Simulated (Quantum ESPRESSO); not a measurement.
# HfS2 (P-3m1): what a setting does to the phonons, part 8 of 8

Wanted: convergence of the phonon frequencies of HfS2 (P-3m1).

Quantum ESPRESSO 7.5; DFT LDA, scalar-relativistic, plane waves, PseudoDojo norm-conserving pseudopotentials.

So far. Step 35 (The series together: k divisions): The loosest runs are far off; in its optical modes the run next to the reference lies 1.43 cm⁻¹ from it. Step 45 (Linear response at Γ, ecutrho 696 Ry): The highest optical mode without the LO-TO term lies at 334.8 cm⁻¹, and the lowest at 154.7 cm⁻¹. The relaxed cell has a = 3.549, c = 5.675 Å (conventional setting).

## (60) Linear response at Γ, tr2_ph 1e-16

It starts from a fresh copy of the ground state of step 54.

File ph.in:

```
phonons
&inputph
   prefix = 'x'
   outdir = './tmp'
   fildyn = 's.dyn'
   tr2_ph = 1.0d-16
   epsil = .true.
/
0.000000000000 0.000000000000 0.000000000000
```

Command:

```sh
> OMP_NUM_THREADS=1 mpirun -n 8 ph.x -nk 8 -in ph.in > ph.out
```

Log:

```text
[banners, grids, parts of the stress and lines that vanish by symmetry left out]
[banner, memory and clock lines left out]
Program PHONON v.7.5

[...]
Exchange-correlation= PW
                           (   1   4   0   0   0   0   0)
[...]
kinetic-energy cut-off    =      58.0000  Ry
     charge density cut-off    =     232.0000  Ry
     convergence threshold     =      1.0E-16
[...]
Exchange-correlation= PW
                           (   1   4   0   0   0   0   0)
[...]
q = (   0.0000000   0.0000000   0.0000000 )
     13 Sym.Ops. (with q -> -q+G )
     G cutoff =  264.3990  (  24915 G-vectors)     FFT grid: ( 36, 36, 54)
     number of k points=    43
[...]
Mode symmetry, D_3d (-3m)  point group:
[...]
Dielectric constant
[...]
iter #   2   av.it.:  15.7
      thresh= 2.551E-04 alpha_mix =  0.700 |ddv_scf|^2 =  1.371E-05
```

Wall time 19 s (8 MPI ranks of Arm Neoverse V2, shared host).

The run was cut off at its time limit.

## (61) Zone-centre response, tr2_ph 1e-18

It starts from a fresh copy of the ground state of step 54.

Changes to ph.in since step 60:

```diff
@@ -5,3 +5,3 @@
    fildyn = 's.dyn'
-   tr2_ph = 1.0d-16
+   tr2_ph = 1.0d-18
    epsil = .true.
```

Log:

```text
[banners, grids, parts of the stress and lines that vanish by symmetry left out]
[banner, memory and clock lines left out]
Program PHONON v.7.5

[...]
Exchange-correlation= PW
                           (   1   4   0   0   0   0   0)
[...]
kinetic-energy cut-off    =      58.0000  Ry
     charge density cut-off    =     232.0000  Ry
     convergence threshold     =      1.0E-18
[...]
Exchange-correlation= PW
                           (   1   4   0   0   0   0   0)
[...]
q = (   0.0000000   0.0000000   0.0000000 )
     13 Sym.Ops. (with q -> -q+G )
     G cutoff =  264.3990  (  24915 G-vectors)     FFT grid: ( 36, 36, 54)
     number of k points=    43
[...]
Mode symmetry, D_3d (-3m)  point group:
[...]
Dielectric constant
[...]
iter #   2   av.it.:  15.7
      thresh= 2.551E-04 alpha_mix =  0.700 |ddv_scf|^2 =  1.371E-05
```

Elapsed: 21 s, on 8 MPI ranks.

The run was cut off at its time limit.

## (62) Zone-centre response, tr2_ph 1e-20

It starts from a fresh copy of the ground state of step 54.

Changes to ph.in since step 61:

```diff
@@ -5,3 +5,3 @@
    fildyn = 's.dyn'
-   tr2_ph = 1.0d-18
+   tr2_ph = 1.0d-20
    epsil = .true.
```

Log:

```text
[banners, grids, parts of the stress and lines that vanish by symmetry left out]
[banner, memory and clock lines left out]
Program PHONON v.7.5

[...]
Exchange-correlation= PW
                           (   1   4   0   0   0   0   0)
[...]
kinetic-energy cut-off    =      58.0000  Ry
     charge density cut-off    =     232.0000  Ry
     convergence threshold     =      1.0E-20
[...]
Exchange-correlation= PW
                           (   1   4   0   0   0   0   0)
[...]
q = (   0.0000000   0.0000000   0.0000000 )
     13 Sym.Ops. (with q -> -q+G )
     G cutoff =  264.3990  (  24915 G-vectors)     FFT grid: ( 36, 36, 54)
     number of k points=    43
[...]
Mode symmetry, D_3d (-3m)  point group:
[...]
Dielectric constant
[...]
iter #   3   av.it.:  12.9
      thresh= 3.703E-04 alpha_mix =  0.700 |ddv_scf|^2 =  1.885E-08
```

Run time: 26 s. Hardware: 8 MPI ranks.

The run was cut off at its time limit.

## (63) Summary of results

```yaml
space_group_after_relaxation: P-3m1
volume_per_atom: 20.6 Å³
gap_on_the_k_mesh: 0.654 eV
highest_optical_zone_centre_mode_no_lo_to_term: 334.8 cm⁻¹
lowest_optical_zone_centre_mode: 154.7 cm⁻¹
highest_mode_moved_by_the_lo_to_term_probably_not_converged_in_the_k_mesh: 326.9 cm⁻¹
mean_high_frequency_dielectric_constant_probably_not_converged_in_the_k_mesh: 10.7
largest_born_charge_in_size_third_of_the_trace_probably_not_converged_in_the_k_mesh: 5.41 e
mean_static_dielectric_constant_probably_not_converged_in_the_k_mesh: 34.5
imaginary_optical_modes_at_the_zone_centre_no_q_mesh_in_this_session: none
shift_between_the_two_tightest_values_of_ecutwfc: 0.010 cm⁻¹
shift_between_the_two_tightest_values_of_k_divisions: 1.4 cm⁻¹
```

What this shows: The step to the tightest k divisions moves no mode (acoustic ones at Γ apart) by more than 1.45 cm⁻¹. Over the series in k divisions the highest listed mode runs from 330.9 to 336.2 cm⁻¹ and the CPU time spans a factor of 36. The step to the tightest ecutwfc moves no mode (acoustic ones at Γ apart) by more than 0.05 cm⁻¹, and from ecutwfc 38 Ry on these modes hold within 1 cm⁻¹ of the tightest run. Over the series in ecutwfc the highest listed mode runs from 334.7 to 335.8 cm⁻¹ and the CPU time spans a factor of 12. At the LDA level the optical modes of HfS2 (P-3m1) at the zone centre (no LO-TO term) run from 155 to 335 cm⁻¹. Along the directions run, the highest mode that the macroscopic field moves lies at 327 cm⁻¹. Lattice motion raises the mean dielectric constant from 10.75 to 34.52. The Born charges miss their sum rule by 0.099 e, a sign that the k mesh or the cutoff is short for the field response. Loose values of k divisions turn the lowest mode imaginary, an artefact that vanishes at the tightest setting. ε∞, the Born charges and what follows from them are probably not converged in the k mesh. Of the 6 optical modes, 3 are infrared active alone and 3 are Raman active alone; inversion symmetry keeps the two sets apart. These are harmonic frequencies at zero temperature: anharmonic shifts and linewidths and thermal expansion are left out. Spin-orbit coupling is left out, which can matter for the heavy elements here. The structure comes from a database and need not be the phase that is stable at ambient conditions.

Calculation against experiment:

```
                                      quantity  measured  LDA PseudoDojo norm-conserving, Quantum ESPRESSO
                        lattice constant a (Å)      3.63                                    3.549 (-2.2 %)
                        lattice constant c (Å)      5.86                                    5.675 (-3.2 %)
     Raman mode, Eg (in-plane) at Gamma (cm⁻¹)     260.8                                      265 (+1.6 %)
Raman mode, A1g (out-of-plane) at Gamma (cm⁻¹)     337.4                                      335 (-0.8 %)
```

Measured values from pmc:9565717 (2022) and arxiv:2212.05924 (2022).

**Verdict.** The lattice constant a is off by -2.2 %: a clear miss. The lattice constant c is off by -3.2 %: a clear miss. The Raman mode is off by +1.6 %: good agreement. The Raman mode is off by -0.8 %: good agreement. The grades are ours: good and fair within 0.7 and 1.5 % for the lattice constant a, 0.8 and 2 % for the lattice constant c and 3 and 7 % for the Raman mode. For lattice constants and Raman mode the calculation has a static lattice, without zero-point motion or thermal expansion (measured at up to 300 K). Limits of convergence are named above.

[Host names and launcher messages were left out of these logs when they were recorded.]

[Logs are printed without paths, hosts, clocks, repeated set-up lines and the standing remarks that a program may print on its own settings, such as how far it seeks lower states.]

[Hosts, paths, dates, database ids (printed as entryN), source tags and the programs' standing remarks are cut or masked in the printed files.]
